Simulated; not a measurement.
# Lattice dynamics of P (Cmce, 4 atoms in the cell), part 2 of 2

Wanted: phonon frequencies of P (Cmce, 4 atoms in the cell) and what follows from them.

DFT PBEsol, scalar-relativistic, plane waves, PAW; PAW set soft_1.

So far. Step 4 (Tight relaxation): The largest force component left is 0.23 meV/Å and the pressure is 0.000 GPa, within the tolerances set. The cell now holds 17.94 Å³/atom. The relaxed cell has a, b, c = 3.317, 10.301, 4.201 Å (conventional setting).

## (5) Modes at Γ

The zone centre is the only wavevector solved here; it holds the modes that light can see, as far as symmetry allows. No field response is asked, since the mesh shows no gap.

Input file input.yaml:

```yaml
crystal:
  lattice:
    - [1.6582918034, -5.1505244048, 0.0]
    - [1.6582918034, 5.1505244048, 0.0]
    - [0.0, 0.0, 4.2010178903]
  atoms:
    - { symbol: P, position: [0.8948426609, 0.1051573391, 0.0730649313] }
    - { symbol: P, position: [0.6051573391, 0.3948426609, 0.5730649313] }
    - { symbol: P, position: [0.1051573391, 0.8948426609, 0.9269350687] }
    - { symbol: P, position: [0.3948426609, 0.6051573391, 0.4269350687] }
kpoints:
  mp_grid: { grid: [16, 16, 12] }
hamiltonian:
  xc: pbesol
  pseudopotentials: { kind: paw, paw: { folder: soft_1 }, xc_functional: pbe }
scf:
  occupations: { method: methfessel_paxton, width: 0.2 }
output:
  eigenvalues: true
phonons:
  method: dfpt
```

Started as:

```sh
$ dft run input.yaml --threads 8 --pin off --max-ram 15360MiB --backend cpu --events-out ev --progress --plain --runs-dir out
```

Numbers of over 12 decimals in the logs are rounded to 6 here.

Output:

```text
zone centre: on kpoints.mp_grid the ground state, and the responses unless they are solved on pairs of k-points, stand on 826 of the mesh's 3072 k-points, reduced under 2 symmetry operations, with k and −k counted as one. Each operation leaves every solved displacement unchanged or reverses it
[...]
Crystal: 4 atoms, lattice volume = 71.762 Å³
Basis set: ecut = 420 eV, 1403 PW (Γ), exchange–correlation on 80×80×60 points (8 copies of the dense FFT grid, shifted against one another)
Bands: 14, of which v1, the nominal top of the filled ones, is band 10 counted from 1 (9 counted from 0)
Symmetry: 8 space group operations
k-points: 826 of 3072 (irreducible under 2 space group operations, time reversal used)
[...]
SCF iter   1: F=—  HF=-2960.332838 eV  |F-HF|=—  |Δ(HF+E_count)|=         —  Δρ=3.85e-2  dr2=6.60e-1  ethr=3.10e-3  ⟨swp⟩=7.6  Hψ=195043  notcnv=0
automatic band count: the SCF goes on with 18 bands, as 14 were too few: they end inside the smearing window of the response
[...]
SCF iter   2: F=—  HF=-2960.211900 eV  |F-HF|=—  |Δ(HF+E_count)|=   1.21e-1  S|Δr|=    0.00e0  Δρ=2.29e-2  dr2=2.48e-1  ethr=3.10e-3  ⟨swp⟩=1.0  Hψ=21497  notcnv=0
[...]
SCF iter  10: F=-2960.143609 eV  HF=-2960.143609 eV  |F-HF|=1.36e-12  |Δ(HF+E_count)|=  6.37e-12  S|Δr|=    0.00e0  Δρ=3.27e-8  dr2=2.27e-12  ethr=1.00e-12  ⟨swp⟩=13.6  Hψ=95249  notcnv=0
SCF 1 converged in 10 iterations: F = -2960.143609 eV  dr2 = 2.27e-12
[...]
DFPT response loops at Γ: preconditioner auto → Kerker (q_TF=auto, 2.205 Å⁻¹) (partly filled bands, converged f_vac=0.000); β = 1.00, the filter's whole step (`scf.mixing.beta` (0.50) is not read by the response loops under this deck's `scf.mixing.preconditioner`; to damp them name `kerker` or `kerker_dos`, under which they read `scf.mixing.beta`, and type it under 1.00, their step now; both keys bind the ground state too); Broyden in place of MSR1
SCF converged after 10 iterations
[...]
Free energy (F): -2960.143609 eV
[...]
Internal energy: -2960.144855 eV  (E = F + TS)
E sigma→0 (E₀):  -2960.143920 eV
Entropy (-TS):   0.001246 eV (0.312 meV/atom)
Fermi energy:    8.228133 eV
[...]
--- Band table (eV; the first three rows and the last of 826) ---
  k-point 0: bands = [... 6 lower, 4.1924, 5.3336, 5.6454, 6.8992, 9.1608, 9.3908, 10.1109, 11.6133, ... 4 higher]
  k-point 1: bands = [... 6 lower, 4.2269, 5.6461, 5.8218, 6.6030, 9.2087, 9.7126, 10.0776, 11.4454, ... 4 higher]
  k-point 2: bands = [... 6 lower, 4.3282, 5.6410, 5.9816, 6.6495, 9.3863, 9.9453, 10.3722, 11.0688, ... 4 higher]
  k-point 825: bands = [... 6 lower, 5.7653, 5.7653, 6.9388, 6.9388, 9.5264, 9.5264, 10.8872, 10.8872, ... 4 higher]
--- Phonons (Γ-DFPT): 3 representative perturbations + reference, on 826 of 3072 k-points (Σ response iterations 9) ---
  k mesh reduced under 2 symmetry operations, with k and −k counted as one. Each operation leaves every solved displacement unchanged or reverses it
  ASR residual: 4.663e-6 → 0.000e0 eV/Å²; symmetrization residual: 8.387e-7 eV/Å²
  ASR residual per site (eV/Å²): 4.66e-6 4.66e-6 4.66e-6 4.66e-6
  Γ frequencies (cm⁻¹): 0.00 0.00 0.00 88.15 178.61 214.80 355.50 399.44 413.06 418.81 444.64 457.40
  non-analytic LO–TO correction: not included (Born effective charges unavailable; polar crystals: no LO–TO splitting at Γ)
```

Wall time 53 s (8 threads of Arm Neoverse V1, shared host); peak memory 2.8 GiB; 6.5 min of CPU time.

This step gave:

| Quantity | Value |
| --- | --- |
| sum-rule residual before enforcement | 4.66e-6 eV/Å² |
| point group | mmm |
| highest optical mode at the zone centre (no LO-TO term) | 457.4 cm⁻¹ |
| lowest optical zone-centre mode | 88.15 cm⁻¹ |

Patterns of degenerate modes are one choice out of their space. Modes at Γ:

```csv
mode,frequency (cm⁻¹),symmetry
1,0.0,acoustic
2,0.0,acoustic
3,0.0,acoustic
4,88.2,B1u
5,178.6,B1g
6,214.8,B3g
7,355.5,Ag
8,399.4,B3g
9,413.1,Au
10,418.8,B2g
11,444.6,Ag
12,457.4,B2u
```

Displacements in mode 4 (88.2 cm⁻¹), the largest set to 1:
```
P1   0.00 -1.00  0.00
P2   0.00  1.00  0.00
P3   0.00 -1.00  0.00
P4   0.00  1.00  0.00
```

Displacements in mode 12 (457.4 cm⁻¹), the largest set to 1:
```
P1   0.00  0.00  1.00
P2   0.00  0.00 -1.00
P3   0.00  0.00  1.00
P4   0.00  0.00 -1.00
```

Before it was imposed, the acoustic sum rule was missed by 4.7e-6 eV/Å². Small misses are needed for a sound result but don't prove that mesh and cutoff are converged. The lowest optical mode is real, 88.2 cm⁻¹.

## (6) Outcome

| Quantity | Value |
| --- | --- |
| space group after relaxation (within 0.01 Å) | Cmce |
| volume per atom | 17.9 Å³ |
| electronic character | no gap on this mesh |
| highest optical mode at the zone centre (no LO-TO term) | 457 cm⁻¹ |
| lowest optical zone-centre mode | 88.2 cm⁻¹ |
| imaginary modes at Γ (the only wavevector solved) | none |

**Reading.** The structure is stable against zone-centre distortions, since no mode there is imaginary; other wavevectors were not solved, so zone-boundary instabilities are untested. The optical modes at Γ span 88 to 457 cm⁻¹. No dispersion was computed. With no gap, or one that is small against the smearing, the frequencies hang on the k mesh and the smearing, most of all near Kohn anomalies. The PAW files were made for PBE and serve the other functionals too. These are harmonic frequencies at zero temperature: anharmonic shifts, linewidths and thermal expansion are left out.

Computed beside measured:

| quantity | measured | PBEsol, PAW; PAW set soft_1 |
| --- | --- | --- |
| lattice constant a (Å) | 3.313 | 3.317 (+0.1 %) |
| lattice constant b (Å) | 10.473 | 10.301 (-1.6 %) |
| lattice constant c (Å) | 4.374 | 4.201 (-4.0 %) |
| Raman mode, A_g^1 (cm⁻¹) | 361 | 356 (-1.5 %) |
| Raman mode, A_g^2 (cm⁻¹) | 466 | 445 (-4.6 %) |

Measured values from arxiv:1511.02668 (2015) and pmc:6362402 (2019).

Verdict: The lattice constant a is off by +0.1 %: good agreement. The lattice constant b is off by -1.6 %: a clear miss. The lattice constant c is off by -4.0 %: a clear miss. The Raman mode is off by -1.5 %: good agreement. The Raman mode is off by -4.6 %: fair agreement. The grades are ours: good and fair within 0.7 and 1.5 % for the lattice constant a, 0.7 and 1.5 % for the lattice constant b, 0.8 and 2 % for the lattice constant c and 3 and 7 % for the Raman mode. 1 further measured lines are left out: they lack a usable label, or no computed mode of their label or degeneracy could be paired (by label, or within 15 % without labels). For lattice constants and Raman mode the calculation has a static lattice, without zero-point motion or thermal expansion.

[Logs are printed without paths, hosts, clocks, repeated set-up lines and the standing remarks that a program may print on its own settings, such as how far it seeks lower states.]

[Hosts, paths, dates, database ids (printed as entryN), source tags and the programs' standing remarks are cut or masked in the printed files.]
